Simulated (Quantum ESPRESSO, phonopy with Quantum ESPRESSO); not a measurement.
# BaO (Fm-3m): a volume series of phonon spectra, part 7 of 9

Aim: how the vibrations of BaO shift with volume, and the expansion that follows.

Quantum ESPRESSO 7.5; DFT LDA, scalar-relativistic, plane waves, GBRV ultrasoft pseudopotentials.

So far. Step 13 (Self-consistent run, V/V0 0.985): The run ends at a pressure of 1.36 GPa. Step 14 (Born charges and dielectric tensor): The Born charges sum to zero within 0.0015 e; the rest is removed before use. Acoustic frequencies in this log differ from zero by the error of the sum rule, which ph.x does not impose.

The database entry behind the starting cell differs from later determinations by our own check (about 0.7 % short), so it need not match the best structure at ambient conditions.

## (15) Forces on a displaced cell

One atom (for the harmonic constants) or a pair of atoms (for the cubic ones) is moved by a few hundredths of an ångström; the forces on all atoms give a column of force constants. The threshold is tight because the forces are small.

System of this step: BaO. Symmetry: Imm2, No. 44, orthorhombic system. Conventional cell: a = 7.680 Å, b = 10.862 Å, c = 7.680 Å, α = 90.00°, β = 90.00°, γ = 90.00°. Nearest to Ba lie 6 O at 2.70 to 2.73 Å. Nearest to Ba lie 6 O at 2.72 Å. Ba has 6 O at 2.72 Å nearest. O has 6 Ba at 2.72 Å nearest. Farther neighbours and most contacts between anions are not listed.

The input, disp-00001.in:

```
&CONTROL
  calculation = 'scf'
  prefix      = 'x'
  outdir      = './tmp'
  pseudo_dir  = './pseudo'
  tprnfor     = .true.
  disk_io     = 'none'
/
&SYSTEM
  ibrav       = 0
  nat         = 16
  ntyp        = 2
  ecutwfc     = 45.0
  ecutrho     = 270.0
  occupations = 'fixed'
  nbnd        = 66
/
&ELECTRONS
  conv_thr         = 1.0d-11
  mixing_beta      = 0.7
  electron_maxstep = 100
/
ATOMIC_SPECIES
 Ba    137.3270  Ba.upf
 O      15.9990  O.upf
CELL_PARAMETERS angstrom
     0.000000000    5.430884937    5.430884937
     5.430884937    0.000000000    5.430884937
     5.430884937    5.430884937    0.000000000
ATOMIC_POSITIONS crystal
 Ba     0.002604020   0.000000000   0.000000000
 Ba     0.500000000   0.000000000   0.000000000
 Ba     0.000000000   0.500000000   0.000000000
 Ba     0.500000000   0.500000000   0.000000000
 Ba     0.000000000   0.000000000   0.500000000
 Ba     0.500000000   0.000000000   0.500000000
 Ba     0.000000000   0.500000000   0.500000000
 Ba     0.500000000   0.500000000   0.500000000
 O      0.250000000   0.250000000   0.250000000
 O      0.750000000   0.250000000   0.250000000
 O      0.250000000   0.750000000   0.250000000
 O      0.750000000   0.750000000   0.250000000
 O      0.250000000   0.250000000   0.750000000
 O      0.750000000   0.250000000   0.750000000
 O      0.250000000   0.750000000   0.750000000
 O      0.750000000   0.750000000   0.750000000
K_POINTS automatic
 3 3 3 0 0 0
```

Command:

```bash
$ OMP_NUM_THREADS=1 mpirun -n 4 pw.x -nk 4 -in disp-00001.in > disp-00001.out
```

The log of the run:

```text
[banner, memory and clock lines left out]
Program PWSCF v.7.5

     Message from routine setup:
     using ibrav=0 with symmetry is DISCOURAGED, use correct ibrav instead

     G-vector sticks info

     bravais-lattice index     =            0
     lattice parameter (alat)  =      14.5139  a.u.
     unit-cell volume          =    2161.9139 (a.u.)^3
     number of atoms/cell      =           16
     number of atomic types    =            2
     number of electrons       =       128.00
[...]
atom    1 type  1   force =     0.00000000   -0.00301571   -0.00301571
     atom    2 type  1   force =     0.00000000    0.00172400    0.00172400
     atom    3 type  1   force =     0.00106314   -0.00018341    0.00066062
[...]
atom   15 type  2   force =     0.00000147    0.00004771    0.00004771
     atom   16 type  2   force =     0.00000515   -0.00010028   -0.00010028

     Total force =     0.005598     Total SCF correction =     0.000006
     Message from routine punch:
     Nothing written, as per user request (disk_io='none')
[key lines of the parts left out:]
!    total energy              =    -822.98269840 Ry
convergence has been achieved in  17 iterations
```

Run time: 87 s. Hardware: 4 MPI ranks of Arm Neoverse V1, shared host; 5.8 min of CPU time.

## (16) Phonons, V/V0 0.985

This step: DFT LDA, scalar-relativistic, plane waves, GBRV ultrasoft pseudopotentials (phonopy with Quantum ESPRESSO 4.10.0 / 7.5).

Wall time 98 s (8 threads); 12 min of CPU time.

Phonopy, LO-TO term from ph.x's tensors. The phonon branches at the labelled points (cm⁻¹):

| point | branch 1 | branch 2 | branch 3 | branch 4 | branch 5 | branch 6 |
| --- | --- | --- | --- | --- | --- | --- |
| Γ | 0 | 0 | 0 | 114 | 114 | 413 |
| halfway | 65 | 65 | 113 | 187 | 187 | 343 |
| X | 70 | 70 | 141 | 141 | 143 | 164 |
| halfway | 72 | 92 | 139 | 149 | 170 | 176 |
| U | 72 | 118 | 129 | 169 | 204 | 235 |
| jump to K | 72 | 118 | 129 | 169 | 204 | 235 |
| halfway | 53 | 77 | 122 | 180 | 220 | 382 |
| Γ | 0 | 0 | 0 | 114 | 114 | 413 |
| halfway | 53 | 53 | 115 | 185 | 185 | 406 |
| L | 67 | 67 | 166 | 238 | 238 | 398 |
| halfway | 74 | 95 | 148 | 204 | 221 | 326 |
| W | 97 | 117 | 117 | 198 | 198 | 209 |
| halfway | 89 | 91 | 136 | 169 | 176 | 184 |
| X | 70 | 70 | 141 | 141 | 143 | 164 |

The phonon branches as a text plot (rows in cm⁻¹):

```
    404 |****                    *****************
    387 |                       *                 ***
    370 |    *
    353 |                     **                     *
    335 |     **
    318 |                   **                        *
    301 |       **                                     *
    284 |                  *
    267 |                                               *
    249 |
    232 |         *       * ****                ******   *
    215 |                * *    *            ***     ***  *
    198 |                ** **** **                   *******
    181 |    ***** **  **  *    *           *           *   ***
    163 |         *  *** **      ****      *    ******       ****
    146 |  **      ******          **          *      **      ***
    129 | *     ***     *********    *   **  **         ** ***
    112 |*    **         *****        ***   *           *****
     95 |    *         **     ** **        *          ** *****
     77 |       ************    *  **             *******     ***
     60 |  *****            *******      ** *********
     43 | ***                    *****     *
     26 | *                          *  ***
      9 |*                            **
         Γ           X  U|K            Γ         L        W     X
```

No mode is imaginary beyond numerical noise along the path. The highest zone-centre mode (no LO–TO term) moved by +8.4 % for a volume change of -1.5 %.

The time given is that of the 2 pw.x runs on displaced cells behind this step.

## (17) Self-consistent run, V/V0 1.03

A tight ground state at this cell gives the energy of this member; its pressure is the stress at this cutoff, which can carry an offset from the finite basis.

This step: DFT LDA, scalar-relativistic, plane waves, GBRV ultrasoft pseudopotentials (Quantum ESPRESSO 7.5).

System of this step: BaO. It takes space group Fm-3m (No. 225, cubic). The conventional cell has a = 5.512 Å, b = 5.512 Å, c = 5.512 Å, α = 90.00°, β = 90.00°, γ = 90.00°. Nearest to Ba lie 6 O at 2.76 Å. Nearest to O lie 6 Ba at 2.76 Å. Farther neighbours and most contacts between anions are not listed.

The input, scf.in:

```
&CONTROL
  calculation = 'scf'
  prefix      = 'x'
  outdir      = './tmp'
  pseudo_dir  = './pseudo'
  tprnfor     = .true.
  tstress     = .true.
/
&SYSTEM
  ibrav       = 0
  nat         = 2
  ntyp        = 2
  ecutwfc     = 45.0
  ecutrho     = 270.0
  occupations = 'fixed'
  nbnd        = 10
/
&ELECTRONS
  conv_thr         = 1.0d-12
  mixing_beta      = 0.7
  electron_maxstep = 100
/
ATOMIC_SPECIES
 Ba    137.3270  Ba.upf
 O      15.9990  O.upf
CELL_PARAMETERS angstrom
     0.000000000    2.756180171    2.756180171
     2.756180171    0.000000000    2.756180171
     2.756180171    2.756180171    0.000000000
ATOMIC_POSITIONS crystal
 Ba     0.000000000   0.000000000   0.000000000
 O      0.500000000   0.500000000   0.500000000
K_POINTS automatic
 8 8 8 0 0 0
```

Command:

```bash
$ OMP_NUM_THREADS=1 mpirun -n 8 pw.x -nk 8 -in scf.in > scf.out
```

The log of the run:

```text
[banner, memory and clock lines left out]
Program PWSCF v.7.5

     Message from routine setup:
     using ibrav=0 with symmetry is DISCOURAGED, use correct ibrav instead

     G-vector sticks info

     bravais-lattice index     =            0
     lattice parameter (alat)  =       7.3658  a.u.
     unit-cell volume          =     282.5852 (a.u.)^3
     number of atoms/cell      =            2
     number of atomic types    =            2
     number of electrons       =        16.00
[...]
Total force =     0.000000     Total SCF correction =     0.000000

     Computing stress (Cartesian axis) and pressure

     negative rho (up, down):  8.914E-02 0.000E+00
          total   stress  (Ry/bohr**3)                   (kbar)     P=      -23.69
  -0.00016104  -0.00000000  -0.00000000          -23.69       -0.00       -0.00
  -0.00000000  -0.00016104  -0.00000000           -0.00      -23.69       -0.00
  -0.00000000  -0.00000000  -0.00016104           -0.00       -0.00      -23.69

     XML data file, charge density, pseudopotentials, collected wavefunctions
[key lines of the parts left out:]
!    total energy              =    -102.87243767 Ry
convergence has been achieved in  16 iterations
```

The job ended after 3.3 s (8 MPI ranks).

The run ends at a pressure of -2.37 GPa.

## (18) Zone-centre response

In a polar crystal the Born charges and ε∞ give the long-range dipole term that a finite supercell misses. They are those of this k-mesh and were not tested on a denser one; where the gap is small they converge slowly, and the LO modes with them.

The input, ph.in:

```
phonons
&INPUTPH
  prefix = 'x'
  outdir = './tmp'
  fildyn = 'x.dyn'
  tr2_ph = 1.0d-18
  epsil  = .true.
/
0.000000000 0.000000000 0.000000000
```

scf.in is that of step 17.

Command:

```bash
$ OMP_NUM_THREADS=1 mpirun -n 8 ph.x -nk 8 -in ph.in > ph.out
```

The log of the run:

```text
[banner, memory and clock lines left out]
Program PHONON v.7.5

     ./tmp/x.save/

     IMPORTANT: XC functional enforced from input :
     Exchange-correlation= PZ
                           (   1   1   0   0   0   0   0)
     Any further DFT definition will be discarded
     Please, verify this is what you really want

     G-vector sticks info

     Check: negative core charge=   -0.000002

     negative rho (up, down):  8.914E-02 0.000E+00
     Reading collected, re-writing distributed wavefunctions in ./tmp/

     Number and degeneracy of irreps per q-point
[...]
freq (    1) =      -0.165154 [THz] =      -5.508932 [cm-1]
     freq (    2) =      -0.165154 [THz] =      -5.508932 [cm-1]
     freq (    3) =      -0.165154 [THz] =      -5.508932 [cm-1]
     freq (    4) =       2.572667 [THz] =      85.814941 [cm-1]
     freq (    5) =       2.572667 [THz] =      85.814941 [cm-1]
     freq (    6) =       2.572667 [THz] =      85.814941 [cm-1]
 **************************************************************************

     Mode symmetry, O_h (m-3m)  point group:

     freq (   1-   3) =         -5.5  [cm-1]   --> T_1u G_15  G_4- I
     freq (   4-   6) =         85.8  [cm-1]   --> T_1u G_15  G_4- I
```

Wall time 40 s (8 MPI ranks).

The Born charges sum to zero within 0.0015 e; the rest is removed before use. Acoustic frequencies in this log differ from zero by the error of the sum rule, which ph.x does not impose.

## (19) A displaced supercell

One atom (for the harmonic constants) or a pair of atoms (for the cubic ones) is moved by a few hundredths of an ångström; the forces on all atoms give a column of force constants. The threshold is tight because the forces are small.

System of this step: BaO. The structure is orthorhombic, space group Imm2 (No. 44). The conventional cell has a = 7.796 Å, b = 11.025 Å, c = 7.796 Å, α = 90.00°, β = 90.00°, γ = 90.00°. Ba has 6 O at 2.74 to 2.77 Å nearest. Nearest to Ba lie 6 O at 2.76 Å. Ba has 6 O at 2.76 Å nearest. O has 6 Ba at 2.76 Å nearest. Farther neighbours and most contacts between anions are not listed.

Edit disp-00001.in of step 15 so:

```diff
@@ -26,7 +26,7 @@
 CELL_PARAMETERS angstrom
-     0.000000000    5.430884937    5.430884937
-     5.430884937    0.000000000    5.430884937
-     5.430884937    5.430884937    0.000000000
+     0.000000000    5.512360343    5.512360343
+     5.512360343    0.000000000    5.512360343
+     5.512360343    5.512360343    0.000000000
 ATOMIC_POSITIONS crystal
- Ba     0.002604020   0.000000000   0.000000000
+ Ba     0.002565532   0.000000000   0.000000000
  Ba     0.500000000   0.000000000   0.000000000
```

Command:

```bash
$ OMP_NUM_THREADS=1 mpirun -n 4 pw.x -nk 4 -in disp-00001.in > disp-00001.out
```

The log of the run:

```text
[banner, memory and clock lines left out]
Program PWSCF v.7.5

     Message from routine setup:
     using ibrav=0 with symmetry is DISCOURAGED, use correct ibrav instead

     G-vector sticks info

     bravais-lattice index     =            0
     lattice parameter (alat)  =      14.7317  a.u.
     unit-cell volume          =    2260.6816 (a.u.)^3
     number of atoms/cell      =           16
     number of atomic types    =            2
     number of electrons       =       128.00
[...]
atom    1 type  1   force =    -0.00000000   -0.00264002   -0.00264002
     atom    2 type  1   force =    -0.00000000    0.00161047    0.00161047
     atom    3 type  1   force =     0.00100503   -0.00017055    0.00060517
[...]
atom   15 type  2   force =    -0.00000279    0.00010776    0.00010776
     atom   16 type  2   force =     0.00000464   -0.00009567   -0.00009567

     Total force =     0.005044     Total SCF correction =     0.000006
     Message from routine punch:
     Nothing written, as per user request (disk_io='none')
[key lines of the parts left out:]
!    total energy              =    -822.97939188 Ry
convergence has been achieved in  17 iterations
```

Run time: 99 s. Hardware: 4 MPI ranks.

## (20) Phonons, V/V0 1.03

This step: DFT LDA, scalar-relativistic, plane waves, GBRV ultrasoft pseudopotentials (phonopy with Quantum ESPRESSO 4.10.0 / 7.5).

Run time: 1.8 min. Hardware: 8 threads.

No mode is imaginary beyond numerical noise along the path. The highest zone-centre mode (no LO–TO term) moved by -18.6 % for a volume change of +3.0 %.

The time given is that of the 2 pw.x runs on displaced cells behind this step.

## (21) Ground state at this cell, V/V0 0.97

A tight ground state at this cell gives the energy of this member; its pressure is the stress at this cutoff, which can carry an offset from the finite basis.

This step: DFT LDA, scalar-relativistic, plane waves, GBRV ultrasoft pseudopotentials (Quantum ESPRESSO 7.5).

System of this step: BaO. The structure is cubic, space group Fm-3m (No. 225). The conventional cell has a = 5.403 Å, b = 5.403 Å, c = 5.403 Å, α = 90.00°, β = 90.00°, γ = 90.00°. Ba has 6 O at 2.70 Å nearest. O has 6 Ba at 2.70 Å nearest. Farther neighbours and most contacts between anions are not listed.

Edit scf.in of step 18 so:

```diff
@@ -26,5 +26,5 @@
 CELL_PARAMETERS angstrom
-     0.000000000    2.756180171    2.756180171
-     2.756180171    0.000000000    2.756180171
-     2.756180171    2.756180171    0.000000000
+     0.000000000    2.701587929    2.701587929
+     2.701587929    0.000000000    2.701587929
+     2.701587929    2.701587929    0.000000000
 ATOMIC_POSITIONS crystal
```

Command:

```bash
$ OMP_NUM_THREADS=1 mpirun -n 8 pw.x -nk 8 -in scf.in > scf.out
```

The log of the run:

```text
[banner, memory and clock lines left out]
Program PWSCF v.7.5

     Message from routine setup:
     using ibrav=0 with symmetry is DISCOURAGED, use correct ibrav instead

     G-vector sticks info

     bravais-lattice index     =            0
     lattice parameter (alat)  =       7.2199  a.u.
     unit-cell volume          =     266.1239 (a.u.)^3
     number of atoms/cell      =            2
     number of atomic types    =            2
     number of electrons       =        16.00
[...]
Total force =     0.000000     Total SCF correction =     0.000000

     Computing stress (Cartesian axis) and pressure

     negative rho (up, down):  8.825E-02 0.000E+00
          total   stress  (Ry/bohr**3)                   (kbar)     P=       28.25
   0.00019205  -0.00000000  -0.00000000           28.25       -0.00       -0.00
  -0.00000000   0.00019205  -0.00000000           -0.00       28.25       -0.00
  -0.00000000  -0.00000000   0.00019205           -0.00       -0.00       28.25

     XML data file, charge density, pseudopotentials, collected wavefunctions
[key lines of the parts left out:]
!    total energy              =    -102.87225025 Ry
convergence has been achieved in  16 iterations
```

Elapsed: 3 s, on 8 MPI ranks; 23 s of CPU time.

The run ends at a pressure of 2.83 GPa.

## (22) Zone-centre response

In a polar crystal the Born charges and ε∞ give the long-range dipole term that a finite supercell misses. They are those of this k-mesh and were not tested on a denser one; where the gap is small they converge slowly, and the LO modes with them.

ph.in is that of step 18.

scf.in is that of step 21.

Command:

```bash
$ OMP_NUM_THREADS=1 mpirun -n 8 ph.x -nk 8 -in ph.in > ph.out
```

The log of the run:

```text
[banner, memory and clock lines left out]
Program PHONON v.7.5

     ./tmp/x.save/

     IMPORTANT: XC functional enforced from input :
     Exchange-correlation= PZ
                           (   1   1   0   0   0   0   0)
     Any further DFT definition will be discarded
     Please, verify this is what you really want

     G-vector sticks info

     Check: negative core charge=   -0.000002

     negative rho (up, down):  8.825E-02 0.000E+00
     Reading collected, re-writing distributed wavefunctions in ./tmp/

     Number and degeneracy of irreps per q-point
[...]
freq (    1) =      -0.181618 [THz] =      -6.058126 [cm-1]
     freq (    2) =      -0.181618 [THz] =      -6.058126 [cm-1]
     freq (    3) =      -0.181618 [THz] =      -6.058126 [cm-1]
     freq (    4) =       3.658821 [THz] =     122.045137 [cm-1]
     freq (    5) =       3.658821 [THz] =     122.045137 [cm-1]
     freq (    6) =       3.658821 [THz] =     122.045137 [cm-1]
 **************************************************************************

     Mode symmetry, O_h (m-3m)  point group:

     freq (   1-   3) =         -6.1  [cm-1]   --> T_1u G_15  G_4- I
     freq (   4-   6) =        122.0  [cm-1]   --> T_1u G_15  G_4- I
```

Elapsed: 37 s, on 8 MPI ranks.

The Born charges sum to zero within 0.0016 e; the rest is removed before use. Acoustic frequencies in this log differ from zero by the error of the sum rule, which ph.x does not impose.

## (23) Forces on a displaced cell

One atom (for the harmonic constants) or a pair of atoms (for the cubic ones) is moved by a few hundredths of an ångström; the forces on all atoms give a column of force constants. The threshold is tight because the forces are small.

System of this step: BaO. Symmetry: Imm2, No. 44, orthorhombic system. Conventional cell: a = 7.641 Å, b = 10.806 Å, c = 7.641 Å, α = 90.00°, β = 90.00°, γ = 90.00°. Nearest to Ba lie 6 O at 2.69 to 2.72 Å. Nearest to Ba lie 6 O at 2.70 Å. Ba has 6 O at 2.70 Å nearest. Nearest to O lie 6 Ba at 2.70 Å. Farther neighbours and most contacts between anions are not listed.

Edit disp-00001.in of step 19 so:

```diff
@@ -26,7 +26,7 @@
 CELL_PARAMETERS angstrom
-     0.000000000    5.512360343    5.512360343
-     5.512360343    0.000000000    5.512360343
-     5.512360343    5.512360343    0.000000000
+     0.000000000    5.403175858    5.403175858
+     5.403175858    0.000000000    5.403175858
+     5.403175858    5.403175858    0.000000000
 ATOMIC_POSITIONS crystal
- Ba     0.002565532   0.000000000   0.000000000
+ Ba     0.002617375   0.000000000   0.000000000
  Ba     0.500000000   0.000000000   0.000000000
```

Command:

```bash
$ OMP_NUM_THREADS=1 mpirun -n 4 pw.x -nk 4 -in disp-00001.in > disp-00001.out
```

The log of the run:

```text
[banner, memory and clock lines left out]
Program PWSCF v.7.5

     Message from routine setup:
     using ibrav=0 with symmetry is DISCOURAGED, use correct ibrav instead

     G-vector sticks info

     bravais-lattice index     =            0
     lattice parameter (alat)  =      14.4399  a.u.
     unit-cell volume          =    2128.9914 (a.u.)^3
     number of atoms/cell      =           16
     number of atomic types    =            2
     number of electrons       =       128.00
[...]
atom    1 type  1   force =     0.00000000   -0.00315207   -0.00315207
     atom    2 type  1   force =     0.00000000    0.00176487    0.00176487
     atom    3 type  1   force =     0.00108403   -0.00018755    0.00068064
[...]
atom   15 type  2   force =     0.00000148    0.00002311    0.00002311
     atom   16 type  2   force =     0.00000534   -0.00010156   -0.00010156

     Total force =     0.005809     Total SCF correction =     0.000003
     Message from routine punch:
     Nothing written, as per user request (disk_io='none')
[key lines of the parts left out:]
!    total energy              =    -822.97784649 Ry
convergence has been achieved in  18 iterations
```

The job ended after 98 s (4 MPI ranks).

## (24) Phonons, V/V0 0.97

This step: DFT LDA, scalar-relativistic, plane waves, GBRV ultrasoft pseudopotentials (phonopy with Quantum ESPRESSO 4.10.0 / 7.5).

Wall time 99 s (8 threads); 13 min of CPU time.

No mode is imaginary beyond numerical noise along the path. The highest zone-centre mode (no LO–TO term) moved by +16.3 % for a volume change of -3.0 %.

The time given is that of the 2 pw.x runs on displaced cells behind this step.

[end of part 7 of 9]

[Logs are printed without paths, hosts, clocks, repeated set-up lines and the standing remarks that a program may print on its own settings, such as how far it seeks lower states.]

[Hosts, paths, dates, database ids (printed as entryN), source tags and the programs' standing remarks are cut or masked in the printed files.]

[A step with changed settings may run another functional than the one named; its input shows which.]

[Of the runs on displaced cells, only some may be shown.]
